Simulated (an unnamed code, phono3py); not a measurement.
# BAs (F-43m): thermal conductivity with phono3py, part 2 of 2

Wanted: the sensitivity of κ of BAs to the choices of the transport step.

What experiment has found for this phase:
- thermal conductivity 1160 W/m/K near room temperature (given in “Boron isotope effect on the thermal conductivity of boron arsenide single crystals”, 2019, arxiv:1910.02152)
- thermal conductivity 1000 W/m/K near room temperature (given in “Thermal expansion coefficient and lattice anharmonicity of cubic boron arsenide”, 2019, arxiv:1903.01668)

The unnamed code and phono3py 4.10.0; DFT LDA, scalar-relativistic, plane waves, PAW; PAW set soft_1 (the session's first sound run).

So far, κ at 300 K (W/m/K): step 3 (relaxation-time solution) 1071; step 5 (isotopes none) 1272; step 6 (q-mesh of the transport sums 5×5×5) 2181.

## Step 7: Another q-mesh, third order supercell 4×4×4, supercell 4×4×4 (run 2)

Level of this step: DFT LDA, scalar-relativistic, plane waves, PAW; PAW set soft_1; phono3py on the unnamed code's force constants (phono3py).

The q-mesh of the transport sums changes, with the same scattering terms.

phono3py.yaml

```yaml
phono3py:
  version: "4.10.0"
  frequency_unit_conversion_factor: 15.633302
  symmetry_tolerance: 1.00000e-05

physical_unit:
  atomic_mass: "AMU"
  length: "angstrom"

space_group:
  type: "F-43m"
  number: 216
  Hall_symbol: "F -4 2 3"

primitive_matrix:
- [  1.000000000000000,  0.000000000000000,  0.000000000000000 ]
- [  0.000000000000000,  1.000000000000000,  0.000000000000000 ]
- [  0.000000000000000,  0.000000000000000,  1.000000000000000 ]

supercell_matrix:
- [   4,   0,   0 ]
- [   0,   4,   0 ]
- [   0,   0,   4 ]

# [primitive_cell block left out]
unit_cell:
  lattice:
  - [     0.000000000000000,     2.365830970100000,     2.365830970100000 ] # a
  - [     2.365830970100000,     0.000000000000000,     2.365830970100000 ] # b
  - [     2.365830970100000,     2.365830970100000,     0.000000000000000 ] # c
  points:
  - symbol: B # 1
    coordinates: [  0.000000000000000,  0.000000000000000,  0.000000000000000 ]
    mass: 10.810000
    reduced_to: 1
  - symbol: As # 2
    coordinates: [  0.250000000000000,  0.250000000000000,  0.250000000000000 ]
    mass: 74.921595
    reduced_to: 2

# [supercell block left out]
phonon_supercell_matrix:
- [   4,   0,   0 ]
- [   0,   4,   0 ]
- [   0,   0,   4 ]

# [phonon_primitive_cell block left out]
# [phonon_supercell block left out]
nac:
  born_effective_charge:
  - # 1 (B)
    - [ -0.539155898216357,  0.000000000000000,  0.000000000000000 ]
    - [  0.000000000000000, -0.539155898216357,  0.000000000000000 ]
    - [  0.000000000000000,  0.000000000000000, -0.539155898216357 ]
  - # 2 (As)
    - [  0.539155898216357,  0.000000000000000,  0.000000000000000 ]
    - [  0.000000000000000,  0.539155898216357,  0.000000000000000 ]
    - [  0.000000000000000,  0.000000000000000,  0.539155898216357 ]
  dielectric_constant:
    - [  9.631942988848566,  0.000000000000000,  0.000000000000000 ]
    - [  0.000000000000000,  9.631942988848568,  0.000000000000000 ]
    - [  0.000000000000000,  0.000000000000000,  9.631942988848571 ]
  unit_conversion_factor: 14.399645
```

The run is started by

```sh
phono3py phono3py.yaml --mesh 7 7 7 --br --isotope --ts 100 300 600
```

What it wrote:

```text
[banner, memory and clock lines left out]
Rust backend (phonors) using rayon (8 threads).
Running in phono3py.load mode.
Spglib version 2.8.0
----------------------------- General settings -----------------------------
Run mode: conductivity-RTA
HDF5 data compression filter: gzip
Crystal structure was read from "phono3py.yaml".
Supercell (dim): [4 4 4]
Phonon supercell (dim-fc2): [4 4 4]
Primitive matrix:
  [1. 0. 0.]
  [0. 1. 0.]
  [0. 0. 1.]
Spacegroup: F-43m (216)
Use -v option to watch primitive cell, unit cell, and supercell structures.
[...]
19.326   (  -5.089    1.030    0.000)    5.192
  21.530   (  -0.230   -5.453    0.000)    5.458
=================== End of collection of collisions ===================
----------- Thermal conductivity (W/m-k) with tetrahedron method -----------
#  T(K)        xx         yy         zz         yz         xz         xy
  100.0    2102.005   2102.005   2102.005     -0.000      0.000      0.000
  300.0    1258.496   1258.496   1258.496     -0.000      0.000      0.000
  600.0     716.574    716.574    716.574     -0.000      0.000      0.000

Thermal conductivity related properties were written into
"kappa-m777.hdf5".
Summary of calculation was written in "phono3py.yaml".
```

Wall time 1.3 s (8 threads of Arm Neoverse V2, shared host); peak memory 0.09 GiB.

W/m/K. Kappa, by row:

```tsv
T (K)	xx	yy	zz	yz	xz	xy
100	2102	2102	2102	0	0	0
300	1258	1258	1258	0	0	0
600	716.6	716.6	716.6	0	0	0
```

This mesh is too coarse for the transport sums: κ at 300 K comes out at 1258 against 1071 W/(m K) in the base run.

## Step 8: Another q-mesh, third order supercell 4×4×4, supercell 4×4×4 (run 3)

The q-mesh of the transport sums changes, with the same scattering terms.

phono3py.yaml is that of step 7.

The run is started by

```sh
phono3py phono3py.yaml --mesh 11 11 11 --br --isotope --ts 100 300 600
```

What it wrote:

```text
[banner, memory and clock lines left out]
Rust backend (phonors) using rayon (8 threads).
Running in phono3py.load mode.
Spglib version 2.8.0
----------------------------- General settings -----------------------------
Run mode: conductivity-RTA
HDF5 data compression filter: gzip
Crystal structure was read from "phono3py.yaml".
Supercell (dim): [4 4 4]
Phonon supercell (dim-fc2): [4 4 4]
Primitive matrix:
  [1. 0. 0.]
  [0. 1. 0.]
  [0. 0. 1.]
Spacegroup: F-43m (216)
Use -v option to watch primitive cell, unit cell, and supercell structures.
[...]
19.277   (  -4.314    0.316    0.000)    4.325
  21.502   (  -0.177   -3.683    0.000)    3.687
=================== End of collection of collisions ===================
----------- Thermal conductivity (W/m-k) with tetrahedron method -----------
#  T(K)        xx         yy         zz         yz         xz         xy
  100.0    2115.320   2115.320   2115.320     -0.000      0.000      0.000
  300.0    1132.561   1132.561   1132.561     -0.000      0.000      0.000
  600.0     627.909    627.909    627.909     -0.000      0.000      0.000

Thermal conductivity related properties were written into
"kappa-m111111.hdf5".
Summary of calculation was written in "phono3py.yaml".
```

Wall time 5.5 s (8 threads); peak memory 0.09 GiB.

W/m/K. Kappa, by row:

```tsv
T (K)	xx	yy	zz	yz	xz	xy
100	2115	2115	2115	0	0	0
300	1133	1133	1133	0	0	0
600	627.9	627.9	627.9	0	0	0
```

κ at 300 K goes from 1071 in the base run to 1133 W/(m K).

## Step 9: Another q-mesh, third order supercell 4×4×4, supercell 4×4×4 (run 4)

The q-mesh of the transport sums changes, with the same scattering terms.

phono3py.yaml is that of step 8.

The run is started by

```sh
phono3py phono3py.yaml --mesh 15 15 15 --br --isotope --ts 100 300 600
```

What it wrote:

```text
[banner, memory and clock lines left out]
Rust backend (phonors) using rayon (8 threads).
Running in phono3py.load mode.
Spglib version 2.8.0
----------------------------- General settings -----------------------------
Run mode: conductivity-RTA
HDF5 data compression filter: gzip
Crystal structure was read from "phono3py.yaml".
Supercell (dim): [4 4 4]
Phonon supercell (dim-fc2): [4 4 4]
Primitive matrix:
  [1. 0. 0.]
  [0. 1. 0.]
  [0. 0. 1.]
Spacegroup: F-43m (216)
Use -v option to watch primitive cell, unit cell, and supercell structures.
[...]
19.257   (  -3.494    0.136    0.000)    3.496
  21.493   (  -0.088   -2.699    0.000)    2.701
=================== End of collection of collisions ===================
----------- Thermal conductivity (W/m-k) with tetrahedron method -----------
#  T(K)        xx         yy         zz         yz         xz         xy
  100.0    2137.033   2137.033   2137.033     -0.000      0.000      0.000
  300.0    1084.831   1084.831   1084.831     -0.000      0.000      0.000
  600.0     595.721    595.721    595.721     -0.000      0.000      0.000

Thermal conductivity related properties were written into
"kappa-m151515.hdf5".
Summary of calculation was written in "phono3py.yaml".
```

The job ended after 30 s (8 threads; peak memory 0.09 GiB; 3.8 min of CPU time).

κ at 300 K goes from 1071 in the base run to 1085 W/(m K).

## Step 10: Another q-mesh, third order supercell 4×4×4, supercell 4×4×4 (run 5)

The q-mesh of the transport sums changes, with the same scattering terms.

phono3py.yaml is that of step 9.

The run is started by

```sh
phono3py phono3py.yaml --mesh 21 21 21 --br --isotope --ts 100 300 600
```

What it wrote:

```text
[banner, memory and clock lines left out]
Rust backend (phonors) using rayon (8 threads).
Running in phono3py.load mode.
Spglib version 2.8.0
----------------------------- General settings -----------------------------
Run mode: conductivity-RTA
HDF5 data compression filter: gzip
Crystal structure was read from "phono3py.yaml".
Supercell (dim): [4 4 4]
Phonon supercell (dim-fc2): [4 4 4]
Primitive matrix:
  [1. 0. 0.]
  [0. 1. 0.]
  [0. 0. 1.]
Spacegroup: F-43m (216)
Use -v option to watch primitive cell, unit cell, and supercell structures.
[...]
19.245   (   0.000    0.076   -2.651)    2.653
  21.487   (  -0.000   -1.607    0.277)    1.631
=================== End of collection of collisions ===================
----------- Thermal conductivity (W/m-k) with tetrahedron method -----------
#  T(K)        xx         yy         zz         yz         xz         xy
  100.0    2181.963   2181.963   2181.963     -0.000      0.000      0.000
  300.0    1073.165   1073.165   1073.165     -0.000      0.000      0.000
  600.0     585.791    585.791    585.791     -0.000      0.000      0.000

Thermal conductivity related properties were written into
"kappa-m212121.hdf5".
Summary of calculation was written in "phono3py.yaml".
```

Run time: 3.5 min. Hardware: 8 threads; peak memory 0.1 GiB.

κ at 300 K goes from 1071 in the base run to 1073 W/(m K).

## Step 11: Mesh convergence

This step: DFT LDA, scalar-relativistic, plane waves, PAW; PAW set soft_1 (phono3py 4.10.0).

Series, by row:

```tsv
mesh points along each axis	kappa at 100 K (W/m/K)	kappa at 300 K (W/m/K)	kappa at 600 K (W/m/K)	seconds
5	2349	2181	1463	0.93
7	2102	1258	716.6	1.26
11	2115	1133	627.9	5.49
15	2137	1085	595.7	29.82
21	2182	1073	585.8	208.3
```

## Step 12: Two-phonon phase space, third order supercell 4×4×4, supercell 4×4×4

The two-phonon density of states counts the channels open to a mode, without matrix elements.

This step: DFT LDA, scalar-relativistic, plane waves, PAW; PAW set soft_1; phono3py on the unnamed code's force constants (phono3py 4.10.0).

phono3py.yaml is that of step 10.

The run is started by

```sh
phono3py phono3py.yaml --mesh 27 27 27 --jdos --gp 0 --num-freq-points 80
```

What it wrote:

```text
[banner, memory and clock lines left out]
Rust backend (phonors) using rayon (8 threads).
Running in phono3py.load mode.
Spglib version 2.8.0
----------------------------- General settings -----------------------------
Run mode: jdos
HDF5 data compression filter: gzip
Crystal structure was read from "phono3py.yaml".
Supercell (dim): [4 4 4]
Phonon supercell (dim-fc2): [4 4 4]
Primitive matrix:
  [1. 0. 0.]
  [0. 1. 0.]
  [0. 0. 1.]
Spacegroup: F-43m (216)
Use -v option to watch primitive cell, unit cell, and supercell structures.
NAC parameters were read from "phono3py.yaml".
fc3 was read from "fc3.hdf5".
fc2 was read from "fc2.hdf5".
----------------------------- Force constants ------------------------------
Max drift of fc3: -0.00000500 (zxx) -0.00000500 (zxx) -0.00000500 (zxx)
Max drift of fc2: 0.00000800 (xx) 0.00000800 (xx)
--------------------------- Calculation settings ---------------------------
Non-analytical term correction (NAC): True
NAC unit conversion factor:  14.39964
BZ integration: Tetrahedron-method
Cutoff frequency: 0.01
Number of frequency sampling points: 80
Mesh sampling: [ 27 27 27 ]
Generating grid system ... [ 27 27 27 ]
  PRB 50, 13035(R) (1994), PRB 55, 10355 (1997)
  G-cutoff distance: 1.39, Number of G-points: 307, Lambda: 0.45
--------------------------------- Joint DOS ---------------------------------
Running harmonic phonon calculations...
======================= Grid point 0 (1/1) =======================
q-point: ( 0.00  0.00  0.00)
Number of triplets: 560
Frequency
   0.006
   0.006
   0.006
  20.983
  20.983
  20.983
Tetrahedron method is used.
Calculations at 80 frequency points are divided into 8 batches.
1/8: [ 1  2  3  4  5  6  7  8  9 10]
2/8: [11 12 13 14 15 16 17 18 19 20]
3/8: [21 22 23 24 25 26 27 28 29 30]
4/8: [31 32 33 34 35 36 37 38 39 40]
5/8: [41 42 43 44 45 46 47 48 49 50]
6/8: [51 52 53 54 55 56 57 58 59 60]
7/8: [61 62 63 64 65 66 67 68 69 70]
8/8: [71 72 73 74 75 76 77 78 79 80]
JDOS is written into "jdos-m272727-g0.dat".
```

The job ended after 0.94 s (8 threads; peak memory 0.12 GiB; 1.8 s of CPU time).

The joint density of states at Gamma has structure finer than the step of the table below, so its rows give means over 2 THz, whole bins alone (the curve runs from 0 to 44.6 THz). Peaks (THz: height): absorption class 1.1: 4.04, 10.7: 2.20, 13.0: 3.79; decay class 13.6: 1.58, 24.9: 4.70, 27.7: 4.13, 38.4: 2.11, 41.2: 5.31.

Joint density of states at Gamma against frequency; means over each step:

```tsv
frequency (THz)	absorption class (1/THz)	decay class (1/THz)
2	3.27	0.0107
4	0.768	0.0452
6	0.0231	0.123
8	0	0.366
10	0.809	0.690
12	2.17	1.05
14	2.81	1.34
16	2.45	0.702
18	0.596	0.182
20	0.0658	0.00651
22	2.3e-5	0.0850
24	0	1.80
26	0	3.13
28	0	2.69
30	0	0.866
32	0	0.0607
34	0	0
36	0	0
38	0	0.957
40	0	1.77
42	0	1.84
```

## Step 13: A faulty attempt, third order supercell 4×4×4, supercell 4×4×4

This input was changed on purpose, to see how the program answers.

phono3py.yaml is that of step 12.

The run is started by

```sh
phono3py phono3py.yaml --mesh 11 11 11 --br --ts 1
```

What it wrote:

```text
[banner, memory and clock lines left out]
Rust backend (phonors) using rayon (8 threads).
Running in phono3py.load mode.
Spglib version 2.8.0
----------------------------- General settings -----------------------------
Run mode: conductivity-RTA
HDF5 data compression filter: gzip
Crystal structure was read from "phono3py.yaml".
Supercell (dim): [4 4 4]
Phonon supercell (dim-fc2): [4 4 4]
Primitive matrix:
  [1. 0. 0.]
  [0. 1. 0.]
  [0. 0. 1.]
Spacegroup: F-43m (216)
Use -v option to watch primitive cell, unit cell, and supercell structures.
NAC parameters were read from "phono3py.yaml".
fc3 was read from "fc3.hdf5".
fc2 was read from "fc2.hdf5".
----------------------------- Force constants ------------------------------
Max drift of fc3: -0.00000500 (zxx) -0.00000500 (zxx) -0.00000500 (zxx)
Max drift of fc2: 0.00000800 (xx) 0.00000800 (xx)
--------------------------- Calculation settings ---------------------------
Non-analytical term correction (NAC): True
NAC unit conversion factor:  14.39964
BZ integration: Tetrahedron-method
Temperature:  1.0
Cutoff frequency: 0.01
Mesh sampling: [ 11 11 11 ]
Generating grid system ... [ 11 11 11 ]
fc3-r2q-transformation over three atoms: True
--------------------------- Phonon calculations ----------------------------
  PRB 50, 13035(R) (1994), PRB 55, 10355 (1997)
  G-cutoff distance: 1.39, Number of G-points: 307, Lambda: 0.45
Running harmonic phonon calculations...
-------------------- Lattice thermal conductivity (RTA) --------------------
Running heat capacity calculations...
Running velocity calculations...
======================= Grid point 0 (1/56) =======================
q-point: ( 0.00  0.00  0.00)
Boundary mean free path (millimeter): 1000.000
Number of triplets: 56
Frequency     group velocity (x, y, z)     |gv|
   0.006   (  -0.000    0.000    0.000)    0.000
   0.006   (  -0.000   -0.000    0.000)    0.000
   0.006   (  -0.000    0.000    0.000)    0.000
  20.983   (   0.000    0.000    0.000)    0.000
  20.983   (   0.000    0.000    0.000)    0.000
  20.983   (   0.000    0.000    0.000)    0.000
======================= Grid point 1 (2/56) =======================
q-point: ( 0.09  0.00  0.00)
Boundary mean free path (millimeter): 1000.000
Number of triplets: 146
Frequency     group velocity (x, y, z)     |gv|
   1.443   ( -23.801   23.801   23.801)   41.225
   1.443   ( -23.801   23.801   23.801)   41.225
   2.640   ( -44.793   44.793   44.793)   77.583
  20.892   (   3.011   -3.011   -3.011)    5.214
  20.892   (   3.011   -3.011   -3.011)    5.214
  21.138   (  -0.855    0.855    0.855)    1.481
[53 grid points left out]
======================= Grid point 310 (56/56) =======================
q-point: (-0.27  0.45  0.18)
Boundary mean free path (millimeter): 1000.000
Number of triplets: 366
Frequency     group velocity (x, y, z)     |gv|
   6.568   (  15.260    7.542   -0.000)   17.022
   7.656   (  -6.855   17.883   -0.000)   19.152
   8.121   (   4.049  -22.047    0.000)   22.415
  18.893   (   0.955   -0.100   -0.000)    0.961
  19.277   (  -4.314    0.316    0.000)    4.325
  21.502   (  -0.177   -3.683    0.000)    3.687
=================== End of collection of collisions ===================
----------- Thermal conductivity (W/m-k) with tetrahedron method -----------
#  T(K)        xx         yy         zz         yz         xz         xy
    1.0       0.000      0.000      0.000     -0.000     -0.000      0.000

Thermal conductivity related properties were written into
"kappa-m111111.hdf5".
Summary of calculation was written in "phono3py.yaml".
```

Run time: 5.4 s. Hardware: 8 threads; peak memory 0.09 GiB; 36 s of CPU time.

The run finished. A setting was moved off its sound value on purpose, so it serves as a test and not as the result.

The fault put into the input: 1 K on a mesh that holds no mode populated at that temperature.

## Step 14: What came out

| Property | Result |
| --- | --- |
| κ at 300 K, RTA, natural isotopes, mesh 23×23×23 | 1071 W/m/K |
| κ at 300 K, RTA, pure, mesh 23×23×23 | 1272 W/m/K |

**Reading.** On these constants κ of BAs at 300 K is 1071 W/(m K) in the base run, by relaxation time. On the same constants and mesh the unnamed code's figure, which includes its coherence part, and phono3py's, which doesn't, differ by up to 0.23 %; no usable coherence part from phono3py is at hand on this mesh. The last step of the mesh series (15 to 21) moves κ at 300 K by -1.1 %, while the coarsest mesh gives 203 % of the densest value. Normal processes make 83 % of the three-phonon scattering at 300 K, weighting modes by their heat capacity. A measured thermal conductivity near room temperature is 1160 W/m/K (arxiv:1910.02152); the calculated 1071 W/m/K differs by -8 %. Part of this agreement may be a cancellation, since four-phonon scattering and the shift of frequencies with temperature are both left out, and a relaxation-time value usually lies below the full solution. The PAW files were made for PBE and are used here under another functional, for which the program regenerates the frozen cores.

[Logs are printed without paths, hosts, clocks, repeated set-up lines and the standing remarks that a program may print on its own settings, such as how far it seeks lower states.]

[Hosts, paths, dates, database ids (printed as entryN), source tags and the programs' standing remarks are cut or masked in the printed files.]

[A step with changed settings may run another functional than the one named; its input shows which.]

[Pressures of single members of a volume series are the stress at the run's cutoff; with an incomplete basis they can lie off −dE/dV of the same runs, and they are not shown converged.]
